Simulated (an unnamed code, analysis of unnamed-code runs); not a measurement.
# Zn_S in Al2ZnS4 (Fd-3m), charge −2, part 2 of 2

Aim: the structure, spin and electronic states of Zn_S in Al2ZnS4 (Fd-3m) with charge −2. The model is a cell of 56 host atoms with 1 S taken out and 1 Zn put in.

unnamed code; plane-wave PAW DFT, PBEsol; relaxation and single points of a defect supercell at fixed charge in a uniform background.

So far: Starting point; Geometry, PBEsol.

## (3) Single point on the relaxed structure

Level of this step: plane-wave PAW DFT, PBEsol; single point of a charged defect supercell on the structure relaxed with PBEsol; PAW set soft_1 (unnamed code).

The relaxed structure is kept and the sampling changed to a 2×2×2 shifted mesh. This run also reports how far each state near the gap is spread.

The sampling is now a 2×2×2 shifted mesh.

Contents of qm2.point/input.yaml:

```yaml
crystal:
  checkpoint: "../qm2.relax_smeared.run"
  host: checkpoint
total_charge: -2
basis:
  ecutwfc: 420
  xc_grid: 2
hamiltonian:
  xc: pbesol
  pseudopotentials: { kind: paw, paw: { folder: soft_1 }, xc_functional: pbe }
kpoints:
  mp_grid: { grid: [2, 2, 2], shift: [0.5, 0.5, 0.5] }
scf:
  occupations: { method: fermi_dirac, width: 0.01 }
  max_iter: 100
output:
  forces: true
  eigenvalues: true
  charged_corrections:
    epsilon: 6.54
    static_epsilon: 11.03
    defect_position: [0.384074, 0.615926, 0.615926]
  eigenstates: { localisation: true }
  populations: true
  band_densities: [{ bands: [v1, v1] }, { bands: [c1, c1] }]
  write_density: true
  write_potential: true
  volumetric_format: npy
checkpoint:
  read: "../qm2.relax_smeared.run"
  write: "../qm2.point.run"
  compress: false
  write_wavefunctions: false
  write_every: 100000
```

The run is started by

```bash
> dft run input.yaml --threads 4 --pin off --max-ram 7536MiB --backend cpu --events-out ev --progress --plain --runs-dir out
```

Numbers of over 12 decimals in the logs are rounded to 6 here.

Output:

```text
[...]
crystal.checkpoint: the structure is that of <dir>, a `relax` run, at its step 24: its result, under pbesol at a charge of -2 e; 56 atoms read, 0 with a starting moment; crystal.structure_sha256 for this input is
[...]
Crystal: 56 atoms, lattice volume = 992.076 Å³
Basis set: ecut = 420 eV, 19381 PW (Γ), exchange–correlation on 144×144×144 points (8 copies of the dense FFT grid, shifted against one another)
Bands: 228, of which v1, the nominal top of the filled ones, is band 172 counted from 1 (171 counted from 0)
Symmetry: 1 space group operations
[...]
k-points: 4 of 8 (time reversal used)
[...]
Stability of the state it starts from, as read at its close in the unpolarized treatment: not read negative (Ritz values of 1 − χ₀K, real part plus size of imaginary part, from 1.1 to 1.8, by its mixing steps under no symmetry)
[...]
iter 1 solved again at ethr=3.74e-4 eV; its pass at ethr=3.10e-3 eV (dr2=1.29e0 eV) is discarded
[...]
SCF iter  10: F=-65389.669788 eV  HF=-65389.669788 eV  |F-HF|=2.58e-8  |Δ(HF+E_count)|=   1.03e-7  Δρ=2.49e-6  dr2=4.82e-8  ethr=2.91e-11  ⟨swp⟩=21.8  Hψ=9005  notcnv=0
SCF 1 converged in 10 iterations: F = -65389.669788 eV  dr2 = 4.82e-8
[...]
SCF converged after 10 iterations
Free energy (F): -65389.669788 eV
[...]
Internal energy: -65389.667801 eV  (E = F + TS)
E sigma→0 (E₀):  -65389.668795 eV
Entropy (-TS):   -0.001987 eV (-0.035 meV/atom)
Fermi energy:    8.977822 eV
[...]
--- Forces (eV/Å), atoms counted from 1 ---
  atom   1  Al    -0.00218837     0.22021099    -0.00173481
  atom   2  Al    -0.02948644     0.09983758     0.08355874
  [... 3 atoms left out ...]
  atom   6  Al    -0.00665802     0.07316361     0.47367892
  [... 5 atoms left out ...]
  atom  12  Al    -0.46569251     0.07535103    -0.00027848
  [... 5 atoms left out ...]
  atom  18  Zn     0.40774532    -0.47415870    -0.39926504
  [... 7 atoms left out ...]
  atom  26  Zn    -0.00954462    -0.33794997    -0.02176929
  [... 6 atoms left out ...]
  atom  33  S     -0.17975303    -0.16192717    -0.30360293
  [... 10 atoms left out ...]
  atom  44  S      0.20643328     0.10750719    -0.00331077
  [... 1 atom left out ...]
  atom  46  S     -0.20589614     0.02090142    -0.21639253
  [... 1 atom left out ...]
  atom  48  S      0.20639954     0.02070200     0.19720294
  [... 2 atoms left out ...]
  atom  51  S      0.30775558    -0.13565374     0.17588466
  [... 5 atoms left out ...]
  max |Σ_I F_I| component: 5.27e-5 eV/Å
--- Charged-cell corrections in eV (Makov–Payne, q = -2.000 e, ε = 6.540 of the electrons, 11.030 with the ions) ---
[...]
E_corr1          = +1.252739  (monopole, q²α_M/2εL)
  F Makov-Payne    = n/a  (the rows are of the electrons' constant alone; dft place-levels tells what screens the charge)
[...]
--- Band table (eV) ---
[...]
[... further k-points left out ...]
--- Löwdin populations: 56 sites ---
  site symbol       q [e]
     0     Al      2.6115
     1     Al      2.6057
  [... 3 atoms left out ...]
     5     Al      2.9067
  [... 5 atoms left out ...]
    11     Al      2.9177
  [... 5 atoms left out ...]
    17     Zn     10.9449
  [... 7 atoms left out ...]
    25     Zn     11.3164
  [... 6 atoms left out ...]
    32      S      6.4297
  [... 10 atoms left out ...]
    43      S      6.4762
  [... 1 atom left out ...]
    45      S      6.4737
  [... 1 atom left out ...]
    47      S      6.4746
  [... 2 atoms left out ...]
    50      S      6.4308
  [... 5 atoms left out ...]
  spilling = 0.012630 (of n_electrons = 344.000000)
--- Band densities, each state counted as filled ---
  window                                       electrons  max residual (eV)  cut levels
  bands: [v1, v1]                               2.000000             2.7e-9           0
  bands: [c1, c1]                               2.000000             1.5e-4           0
```

Elapsed: 91 s, on 4 threads of Arm Neoverse V1, shared host; peak memory 4 GiB; 5.9 min of CPU time.

Under PBEsol at a 2×2×2 shifted mesh the largest force component on this structure is 0.47 eV/Å, so it isn't at rest in these settings.

From eigenstates.tsv, first k-point; energies on the run's zero. The participation number counts the atoms that a state is spread over, of 56; bands count from 0.

```tsv
spin	band	energy (eV)	occupation	participation	largest share on	share
both	166	5.946	2.00	33.4	S40	0.06
both	167	5.995	2.00	35.8	S25	0.05
both	168	6.042	2.00	33.7	S28	0.06
both	169	6.216	2.00	10.8	Zn26	0.27
both	170	8.413	2.00	10.8	Zn26	0.22
both	171	8.899	2.00	35.0	Al12	0.09
both	172	9.017	0.04	51.1	Al13	0.03
both	173	9.150	0.00	33.6	Al1	0.10
both	174	9.275	0.00	30.5	Zn26	0.11
both	175	9.551	0.00	19.3	Zn26	0.14
both	176	9.787	0.00	37.2	Zn21	0.08
```

Under PBEsol at the first k-point of a 2×2×2 shifted mesh, the highest filled state is spread over 35 of 56 atoms, and the lowest empty one, 0.12 eV above it, is spread over 51 of 56 atoms.

Löwdin populations of the atoms near the centre, and their excess over far atoms of the same element, which can also hold differences between inequivalent host sites (the log counts sites from 0):

```tsv
atom	distance from the centre (Å)	electrons	excess
Zn26	0.63	11.316	0.599
Al12	2.50	2.918	0.311
Al6	2.50	2.907	0.300
Al1	2.65	2.611	0.005
Zn18	2.70	10.945	0.227
S33	3.28	6.430	-0.023
S51	3.28	6.431	-0.022
S48	3.42	6.475	0.022
```

Smooth density of the highest filled band in the bc plane at fractional x = 0.384, through the centre, with atoms of Al and S and Zn within 0.45 Å of it.

Values in units of 1e-2 Å⁻³, 13 rows by 16 columns, each cell a mean:
```
0.1 0.2 0.4 0.4 0.2 0.2 0.2 0.1 0.1 0.1 0.1 0.1 0.3 0.4 0.2 0.2
0.2 0.2 0.2 0.4 0.2 0.3 0.3 0.4 0.2 0.1 0.1 0.1 0.3 0.9 0.4 0.2
0.2 0.3 0.3 0.2 0.1 0.2 0.2 0.3 0.2 0.2 0.2 0.1 0.1 0.2 0.3 0.2
0.1 0.1 0.1 0.1 0.1 0.2 0.2 0.2 0.2 0.3 0.4 0.5 0.2 0.1 0.1 0.1
0.2 0.2 0.2 0.1 0.2 0.1 0.3 0.4 0.2 0.1 0.9 1.2 0.2 0.2 0.1 0.1
0.1 0.1 0.2 0.1 0.1 0.1 0.2 0.2 0.1 0.3 0.6 0.6 0.3 0.2 0.1 0.1
0.2 0.2 0.1 0.1 0.1 0.1 0.2 0.1 0.4 1.4 1.8 1.0 0.2 0.2 0.2 0.1
0.3 0.2 0.2 0.2 0.4 0.4 0.3 0.2 0.5 1.2 1.5 0.9 0.2 1.0 0.4 0.3
0.3 0.2 0.2 0.2 0.4 0.6 0.6 0.3 0.2 0.3 0.4 0.4 0.2 0.6 0.3 0.5
0.2 0.2 0.1 0.1 0.1 0.1 0.2 0.1 0.1 0.2 0.2 0.1 0.0 0.1 0.2 0.3
0.1 0.2 0.2 0.2 0.1 0.1 0.1 0.1 0.1 0.2 0.1 0.1 0.2 0.2 0.2 0.3
0.1 0.2 0.3 0.4 0.1 0.1 0.1 0.1 0.2 0.3 0.2 0.1 0.2 0.2 0.1 0.2
0.1 0.1 0.1 0.2 0.1 0.1 0.1 0.1 0.1 0.1 0.2 0.1 0.1 0.1 0.1 0.2
```
Columns run along b (10.0 Å), rows up along c (10.0 Å). Atoms in or near the plane, at fractional coordinates: Al at (0.35, 0.62), Al at (0.88, 0.13), Al at (0.13, 0.88), Al at (0.62, 0.37), S at (0.12, 0.12), Zn at (0.68, 0.62), S at (0.37, 0.86), S at (0.86, 0.37), S at (0.38, 0.39), S at (0.89, 0.90), S at (0.12, 0.64), S at (0.63, 0.13).

Smooth density of the lowest empty band in the bc plane at fractional x = 0.384, through the centre, with atoms of Al and S and Zn within 0.45 Å of it.

Ten steps, logarithmic in the rise over the least value, from '0' (0.03 × 1e-2 Å⁻³) to '9' (2.56 × 1e-2 Å⁻³), each cell a mean:
```
4555555455654444433322333443
4555555456654344333333453454
4544454345545433333333566532
4554454345666433334443467763
3455553235664222344544346653
2334332002333333455655322332
2332100124566655566666421122
3454421344688876655666542212
3555432444589876538976643222
1355533444589876537966654321
2345533444578776655566654332
3444433333345556778776544333
4444443444442157899875445434
4444444456665357888863355434
4444444455466456656653575333
4444444456665456555554675444
4333444456664345555544444554
4323444455543234443322124665
4224433344432122321112345776
4125642234332124543323445676
4223443233333224654323443456
3343443333333223565423444344
1244443344444323466433443221
2344444444544433444322332111
```
Columns run along b (10.0 Å), rows up along c (10.0 Å). Atoms in or near the plane, at fractional coordinates: Al at (0.35, 0.62), Al at (0.88, 0.13), Al at (0.13, 0.88), Al at (0.62, 0.37), S at (0.12, 0.12), Zn at (0.68, 0.62), S at (0.37, 0.86), S at (0.86, 0.37), S at (0.38, 0.39), S at (0.89, 0.90), S at (0.12, 0.64), S at (0.63, 0.13).

Electrostatic potential energy in the bc plane at fractional x = 0.384, through the centre, with atoms of Al and S and Zn within 0.45 Å of it. With pseudopotentials it is smooth inside the atoms' cores, unlike the true potential.

Ten even steps from '0' (-37 eV) to '9' (12 eV), each cell a mean:
```
9876678999888999999999863358
8657657885347899999999720116
8679957850004899999999711105
8668757850103899999999852147
9866678873126999999999987789
9988889987778999999999999999
9875689887778999998789999999
9620158766657899852137999999
8401037669966899720004999999
8620158758866899820005999999
9876689865567999963247999999
9999999987788999998889999999
9999999987557998878899987889
9999999972003787665788621378
9999999960111675798578301048
9999999972003775797578400158
9999999987668987665688754589
9999999999999998777899988889
9987789999999999766899876678
8731158999999997311488757757
8501127999999996111178669966
8611038999999997200378757757
9853479999999998755799876678
9988889999999999999999988889
```
Columns run along b (10.0 Å; values clipped at the 3rd and 97th percentile), rows up along c (10.0 Å). Atoms in or near the plane, at fractional coordinates: Al at (0.35, 0.62), Al at (0.88, 0.13), Al at (0.13, 0.88), Al at (0.62, 0.37), S at (0.12, 0.12), Zn at (0.68, 0.62), S at (0.37, 0.86), S at (0.86, 0.37), S at (0.38, 0.39), S at (0.89, 0.90), S at (0.12, 0.64), S at (0.63, 0.13).

From the caveats of place-levels on the PBEsol run of this state at a 2×2×2 shifted mesh, each cut to its opening words:

- charge −2: it parts from the run at its places by a charge that spreads by about 3.7 Å along one vector (1.7 Å or more is wide), by its potential at epsilon 6.54, taken [...]
- charge −2: its alignment with the host at atomic sites is doubtful: the mean over the far sites moves by -0.0773 eV from their farther parts to their nearer, more than [...]
- charge −2: the host's ions (past the first shell or, of a walk that freed a part, those that it held) aren't shown at rest: they stand up to 0.215 Å off their sites, 0.23 [...]
- charge −2: its sublattices stand up to 0.1526 Å off the host's, which by the two runs' forces adds about +0.18 eV to its energy against the host's, and moves the band [...]
- charge −2: its displacements don't fall off away from the defect: farther atoms stand 0.051 Å off the host's places

## (4) What came out

| Item | Value |
| --- | --- |
| charge | −2 |
| total moment | none, the run has no spin polarisation |
| energy over the lowest state of this charge, uncorrected | 0.10 eV |
| energy gained in the first finished relaxation of this state as set up | 1.27 eV, from the randomly displaced start |
| largest displacement from the ideal sites | 0.63 Å |
| neighbours of Zn26 | Zn 2.34, Al 2.59, Al 2.61, S 3.03, S 3.05, Al 3.28 Å |
| move of Zn26 off its site | 0.63 Å |
| highest filled state at the first k-point | spread over 35 of 56 atoms |
| lowest empty state at the first k-point | 0.12 eV above it, spread over 51 of 56 atoms |

At charge −2 the cell relaxes by 1.27 eV from its start (a figure that depends in part on that start) in its first finished relaxation; after the last one (PBEsol) atoms stand up to 0.63 Å from the ideal sites; at the first k-point the highest filled state is spread over 35 of 56 atoms and the lowest empty one lies 0.12 eV above it. place-levels (PBEsol) holds charge −2 at 2 μB (lowest) and 0 μB (0.07 eV over the lowest), and puts (−1/−2) at 2.37 eV (with band filling) above the valence top, with a gap of 2.37 eV. Another run of this charge, with another spin or start, lies 0.10 eV lower under PBEsol at a 2×2×2 shifted mesh, a margin that sampling or further relaxation can turn. The energy fell by 1.269 eV from the randomly displaced start; against the sites as typed, Zn26 ends farthest off, by 0.63 Å, once the mean shift is taken out. Zn26 ends 0.63 Å from where it was put, so the defect's name tells the start alone. Limits: PBEsol makes the gap too small and tends to spread out bound carriers; force components of up to 0.47 eV/Å remain in a run at the final settings.

[Logs are printed without paths, hosts, clocks, repeated set-up lines and the standing remarks that a program may print on its own settings, such as how far it seeks lower states.]

[Hosts, paths, dates, database ids (printed as entryN), source tags and the programs' standing remarks are cut or masked in the printed files.]

[A defect's name tells the site on which it was built; relaxed atoms can leave that site.]

[For some hosts the program warned that the k-mesh of the response run may be too coarse for force constants and the static dielectric constant; such warnings are not shown here.]
